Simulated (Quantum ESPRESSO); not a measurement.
# Near-edge structure at the O K edge of LiTiO2 (R-3m), part 2 of 4

Aim: the near-edge shape at the O K edge of LiTiO2 (R-3m), and what the core hole does to it.

Quantum ESPRESSO 7.5; X-ray absorption near-edge structure, plane-wave PAW LDA+U, one-electron final states by a Lanczos continued fraction.

So far. Step 2 (Ground state of the crystal): The mesh shows no gap, so the system is treated as a metal and the core electron is put at the Fermi level (neutral cell). Step 3 (Spectrum without a core hole, O atom 2): Main maxima below 24 eV (height): 0.9 eV (1.02), 3.2 eV (1.95), 9.6 eV (2.06), 12.2 eV (1.93), 16.3 eV (0.65) and 17.9 eV (0.59).

### 6. The atom with a core hole

Level of this step: all-electron atom with a core hole and its PAW potential, LDA, scalar-relativistic (Quantum ESPRESSO).

The final state has one core electron fewer, so a PAW data set is made for an atom with that hole.

The input, O.lda-n-kjpaw-1sch.ld1.in:

```
&input
   title='O', zed=8., rel=1, iswitch=3, dft='PZ',
   config='1s1 2s2 2p5'
/
&inputp
   file_pseudopw='O.lda-n-kjpaw-1sch.UPF', author='',
   lpaw=.true.,
   pseudotype=3,
   lloc=-1,
   rcloc=1.1,
   which_augfun='PSQ',
   rmatch_augfun_nc=.true.,
   nlcc=.true.,
   new_core_ps=.true.,
   rcore=0.7,
   tm=.true.,
   zval=7,
   lgipaw_reconstruction=.true., use_paw_as_gipaw=.true.
/
4
2S  1  0  2.00  0.00  1.00  1.30  0.0
2S  1  0  0.00  1.00  1.00  1.30  0.0
2P  2  1  5.00  0.00  0.90  1.35  0.0
2P  2  1  0.00  0.05  0.90  1.35  0.0
```

Started as:

```console
ld1.x < O.lda-n-kjpaw-1sch.ld1.in > O.lda-n-kjpaw-1sch.ld1.out
```

Log:

```text
     [... banner and references ...]
PAW data will be used for GIPAW calculation
     --------------------------- All-electron run ----------------------------

     O
     scalar relativistic calculation

     atomic number is  8.00
     dft =PZ   lsd =0 sic =0 latt =0  beta=0.20 tr2=1.0E-14
     Exchange-correlation= PZ
                           (   1   1   0   0   0   0   0)
     mesh =1095 r(mesh) =  99.04343 a.u. xmin = -7.00 dx = 0.01250
     1 Ry =  13.60569312 eV, c = 137.03599908

     n l     nl                  e(Ry)          e(Ha)          e(eV)
     1 0     1S 1( 1.00)       -41.9355       -20.9678      -570.5619
     2 0     2S 1( 2.00)        -1.9275        -0.9637       -26.2246
     2 1     2P 1( 5.00)        -0.8665        -0.4332       -11.7888

     final scf error:  4.0E-15 reached in  24 iterations

     Etot =    -110.050736 Ry,     -55.025368 Ha,   -1497.316544 eV

     Ekin =     109.503055 Ry,      54.751527 Ha,    1489.864957 eV
     Encl =    -270.735536 Ry,    -135.367768 Ha,   -3683.544616 eV
     Eh   =      63.959833 Ry,      31.979916 Ha,     870.217855 eV
     Exc  =     -12.778088 Ry,      -6.389044 Ha,    -173.854739 eV

     normalization and overlap integrals

     s(1S/1S) =  1.000000  <r> =   0.1934  <r2> =    0.0503  r(max) =   0.1266
     s(1S/2S) = -0.000240
     s(2S/2S) =  1.000000  <r> =   1.0741  <r2> =    1.4086  r(max) =   0.8151
     s(2P/2P) =  1.000000  <r> =   1.0981  <r2> =    1.6070  r(max) =   0.7104

     ------------------------ End of All-electron run ------------------------

     --------------------- Generating PAW atomic setup --------------------

      Generating local potential from pseudized AE potential:
      Matching radius rcloc =   1.1000

[...]
(   1   1   0   0   0   0   0)
     mesh =1095 r(mesh) =  99.04343 a.u. xmin = -7.00 dx = 0.01250
     1 Ry =  13.60569312 eV, c = 137.03599908

     n l     nl                  e(Ry)          e(Ha)          e(eV)
[...]
final scf error:  4.0E-15 reached in  24 iterations

     Etot =    -110.050736 Ry,     -55.025368 Ha,   -1497.316544 eV

     Ekin =     109.503055 Ry,      54.751527 Ha,    1489.864957 eV
     Encl =    -270.735536 Ry,    -135.367768 Ha,   -3683.544616 eV
     Eh   =      63.959833 Ry,      31.979916 Ha,     870.217855 eV
     Exc  =     -12.778088 Ry,      -6.389044 Ha,    -173.854739 eV

     normalization and overlap integrals

     s(1S/1S) =  1.000000  <r> =   0.1934  <r2> =    0.0503  r(max) =   0.1266
     s(1S/2S) = -0.000240
     s(2S/2S) =  1.000000  <r> =   1.0741  <r2> =    1.4086  r(max) =   0.8151
     s(2P/2P) =  1.000000  <r> =   1.0981  <r2> =    1.6070  r(max) =   0.7104

     ------------------------ End of All-electron run ------------------------

     ---------------------- Testing the pseudopotential ----------------------

     O
     scalar relativistic calculation

     atomic number is  8.00   valence charge is  7.00
     dft = SLA  PZ   NOGX NOGC   lsd =0 sic =0 latt =0  beta=0.20 tr2=1.0E-14
     mesh =1095 r(mesh) =  99.04343 xmin = -7.00 dx = 0.01250

     n l     nl             e AE (Ry)        e PS (Ry)    De AE-PS (Ry)
     1 0     2S   1( 2.00)       -1.92747       -1.92748        0.00000
     2 1     2P   1( 5.00)       -0.86646       -0.86647        0.00001

     eps = 5.7E-18  iter =  4

     Etot =    -110.050736 Ry,     -55.025368 Ha,   -1497.316544 eV
     Etotps =   -50.907907 Ry,     -25.453954 Ha,    -692.637362 eV

     Ekin =      48.297585 Ry,      24.148792 Ha,     657.122117 eV
     Encl =    -128.150435 Ry,     -64.075217 Ha,   -1743.575486 eV
     Ehrt =      41.723026 Ry,      20.861513 Ha,     567.670689 eV
     Ecxc =     -12.778083 Ry,      -6.389042 Ha,    -173.854681 eV
     (Ecc =      -0.066544 Ry,      -0.033272 Ha,      -0.905381 eV)

     ---------------------- End of pseudopotential test ----------------------
```

The job ended after 0.67 s (1 MPI rank of Arm Neoverse V2, shared host; peak memory 0.12 GiB).

Removing the core electron and adding it to the valence shell costs the free atom 530.6 eV.

### 7. Supercell with XCH, O atom 2

The holes are 5.8 Å apart. The excited electron is kept in the cell, where it fills the lowest empty states and screens the hole.

The input, scf.in:

```
&control
   calculation='scf', prefix='x', pseudo_dir='../pp', outdir='tmp', tprnfor=.true.
/
&system
   ibrav=0, nat=16, ntyp=4, nbnd=68
   ecutwfc=52, ecutrho=560
   occupations='smearing', smearing='mv', degauss=0.015
/
&electrons
   conv_thr=1.6e-07, electron_maxstep=120
   mixing_beta=0.3, mixing_mode='local-TF'
/
ATOMIC_SPECIES
Ti 1.0 Ti.lda-spn-kjpaw.UPF
O0 1.0 O.lda-n-kjpaw-1sch.UPF
O 1.0 O.lda-n-kjpaw.UPF
Li 1.0 Li.lda-sl-kjpaw.UPF
CELL_PARAMETERS angstrom
  -2.91643198 5.05140837 0.00000000
  2.91643198 5.05140837 0.00000000
  0.00000000 -3.36760558 -5.01178884
ATOMIC_POSITIONS crystal
Ti   0.00000000 0.00000000 0.00000000
Ti   0.50000000 0.00000000 0.00000000
Ti   0.00000000 0.50000000 0.00000000
Ti   0.50000000 0.50000000 0.00000000
O0   0.25401000 0.25401000 0.76203000
O    0.75401000 0.25401000 0.76203000
O    0.25401000 0.75401000 0.76203000
O    0.75401000 0.75401000 0.76203000
O    0.74599000 0.74599000 0.23797000
O    0.24599000 0.74599000 0.23797000
O    0.74599000 0.24599000 0.23797000
O    0.24599000 0.24599000 0.23797000
Li   0.50000000 0.50000000 0.50000000
Li   0.00000000 0.50000000 0.50000000
Li   0.50000000 0.00000000 0.50000000
Li   0.00000000 0.00000000 0.50000000
K_POINTS automatic
5 5 5 0 0 0
HUBBARD (ortho-atomic)
U Ti-3d 3
```

Started as:

```console
OMP_NUM_THREADS=1 mpirun --oversubscribe --bind-to none -np 4 pw.x -nk 4 -in scf.in > scf.out
```

Log:

```text
     [... banner and references ...]
[banner, memory and clock lines left out]
using ibrav=0 with symmetry is DISCOURAGED, use correct ibrav instead

     G-vector sticks info

     bravais-lattice index     =            0
     lattice parameter (alat)  =      11.0225  a.u.
     unit-cell volume          =     996.5147 (a.u.)^3
     number of atoms/cell      =           16
     number of atomic types    =            4
     number of electrons       =       109.00
     number of Kohn-Sham states=           68
     kinetic-energy cutoff     =      52.0000  Ry
     charge density cutoff     =     560.0000  Ry
     scf convergence threshold =      1.6E-07
     mixing beta               =       0.3000
     number of iterations used =            8  local-TF  mixing
     Exchange-correlation= SLA  PZ   NOGX NOGC
                           (   1   1   0   0   0   0   0)
     Hubbard projectors: ortho-atomic
     Hubbard parameters of DFT+U (Dudarev formulation) in eV:
     U(Ti-3d) =  3.0000

     Internal variables: lda_plus_u =T, lda_plus_u_kind = 0

     Internal variables: orbital_resolved =F, hub_pot_fix =F, apply_U = F

     celldm(1)=  11.022515  celldm(2)=   0.000000  celldm(3)=   0.000000
     celldm(4)=   0.000000  celldm(5)=   0.000000  celldm(6)=   0.000000

     crystal axes: (cart. coord. in units of alat)
               a(1) = (  -0.500000   0.866025   0.000000 )
               a(2) = (   0.500000   0.866025   0.000000 )
               a(3) = (   0.000000  -0.577350  -0.859233 )

     reciprocal axes: (cart. coord. in units 2 pi/alat)
               b(1) = ( -1.000000  0.577350 -0.387943 )
[...]
0.041  0.000  0.038  0.243  0.000
      -0.000  0.075 -0.000  0.000  0.303

     Number of occupied Hubbard levels =   10.3243

          k = 0.0000 0.0000-0.0000 (  6297 PWs)   bands (ev):

   -46.6266 -46.3149 -46.2471 -46.2471 -33.9005 -33.8778 -33.8778 -33.4934
   -23.5006 -23.5006 -23.3530 -23.1737 -22.9740 -22.9381 -22.9381 -22.8541
   -22.8541 -22.7833 -22.6811 -22.6811 -12.6427  -8.6153  -7.7689  -7.7689
[...]
6.9855   7.4112   7.7932   7.7932  10.6367  10.7346  10.7346  12.0467
    12.0467  12.3329  13.5703  13.5955  13.5955  13.7820  13.7822  13.8270
    14.3740  14.7380  14.7388  15.2414

     [... bands of 18 further k-points ...]

     the Fermi energy is    11.7933 ev

!    total energy              =   -1116.72834788 Ry
     total all-electron energy =     -8034.083508 Ry
     estimated scf accuracy    <       0.00000004 Ry
     smearing contrib. (-TS)   =      -0.00290791 Ry
     internal energy E=F+TS    =   -1116.72543997 Ry

     The total energy is F=E-TS. E is the sum of the following terms:
     one-electron contribution =    -305.83545520 Ry
     hartree contribution      =     206.13592573 Ry
     xc contribution           =    -148.63240447 Ry
     ewald contribution        =    -557.23341976 Ry
     Hubbard energy            =       0.82862563 Ry
     one-center paw contrib.   =    -311.98871190 Ry

     convergence has been achieved in  22 iterations

     Forces acting on atoms (cartesian axes, Ry/au):

     atom    1 type  1   force =     0.00000000    0.00000000   -0.00139055
     atom    2 type  1   force =    -0.04848595   -0.02799337   -0.04641757
     atom    3 type  1   force =     0.04848595   -0.02799337   -0.04641757
[...]
atom   15 type  4   force =    -0.01939998    0.01120058    0.01667300
     atom   16 type  4   force =    -0.00000000   -0.02240116    0.01667300

     Total force =     0.158292     Total SCF correction =     0.000532

     XML data file, charge density, pseudopotentials, collected wavefunctions
```

Wall time 6.6 min (4 MPI ranks); peak memory 0.43 GiB.

Energy with the hole: -109309.275 eV, cores included.

(Part 2 of 4 ends here.)

[Banner, clock and machine lines of the logs are left out without a mark of their own.]

[Logs are printed without paths, hosts, clocks, repeated set-up lines and the standing remarks that a program may print on its own settings, such as how far it seeks lower states.]

[Hosts, paths, dates, database ids (printed as entryN), source tags and the programs' standing remarks are cut or masked in the printed files.]

[Lists of maxima count a maximum above −3 eV only where it reaches 4 % of the highest in the window and stands out from its surroundings by 2 % of it (1.5 % where it reaches 55 %); shoulders and weaker maxima are passed over, and of the rest the first, up to two pre-edge ones and the few strongest are named.]
